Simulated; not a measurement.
Entries from a set of simulations; values are calculated unless marked as measured. Some values are withheld and marked by numbers in brackets.

## CaSe (Fm-3m): from the cell to its phonons

The structure is cubic, space group Fm-3m (No. 225). Conventional cell: a = 5.958 Å, b = 5.958 Å, c = 5.958 Å, α = 90.00°, β = 90.00°, γ = 90.00°. Nearest to Ca lie 6 Se at 2.98 Å. Nearest to Se lie 6 Ca at 2.98 Å. Farther neighbours and most contacts between anions are not listed.

```xyz
2
Lattice="0.0000 2.9790 2.9790 2.9790 0.0000 2.9790 2.9790 2.9790 0.0000" Properties=species:S:1:pos:R:3 pbc="T T T"
Ca    0.0000    0.0000    0.0000
Se    2.9790    2.9790    2.9790
```

* method: DFT PBE, scalar-relativistic, plane waves, PAW
* program: unnamed code
* settings of one run: cutoff 420 eV, 8×8×8 k-mesh, fixed occupations
* cost: 3 runs, 15 s in all on 4 threads of Arm Neoverse V2, shared host (the runs of this entry)
* notes: The database entry behind the starting cell differs from later determinations by our own check (0.1 to 0.3 % short, probably kX units). These are harmonic frequencies at zero temperature: anharmonic shifts, linewidths and thermal expansion are left out.
* space group after relaxation (within 0.01 Å): Fm-3m
* volume per atom: 26.4 Å³
* gap on the k-mesh: 2.08 eV
* highest optical mode at the zone centre (no LO-TO term): 169 cm⁻¹
* top of the zone-centre spectrum with the field: [1]
* lowest optical zone-centre mode: 169 cm⁻¹
* mean high-frequency dielectric constant: 5.62
* mean static dielectric constant: 12.5
* largest Born charge (third of the trace): 2.38 e
* imaginary modes at Γ (the only wavevector solved): none

Fill in the bracketed values.

[1] top of the zone-centre spectrum with the field (CaSe (Fm-3m)): 253 cm⁻¹. With the macroscopic field of the longitudinal modes the top of the zone-centre spectrum lies at 253 cm⁻¹, against 169 cm⁻¹ without it.

[Logs are printed without paths, hosts, clocks, repeated set-up lines and the standing remarks that a program may print on its own settings, such as how far it seeks lower states.]

[Hosts, paths, dates, database ids (printed as entryN), source tags and the programs' standing remarks are cut or masked in the printed files.]
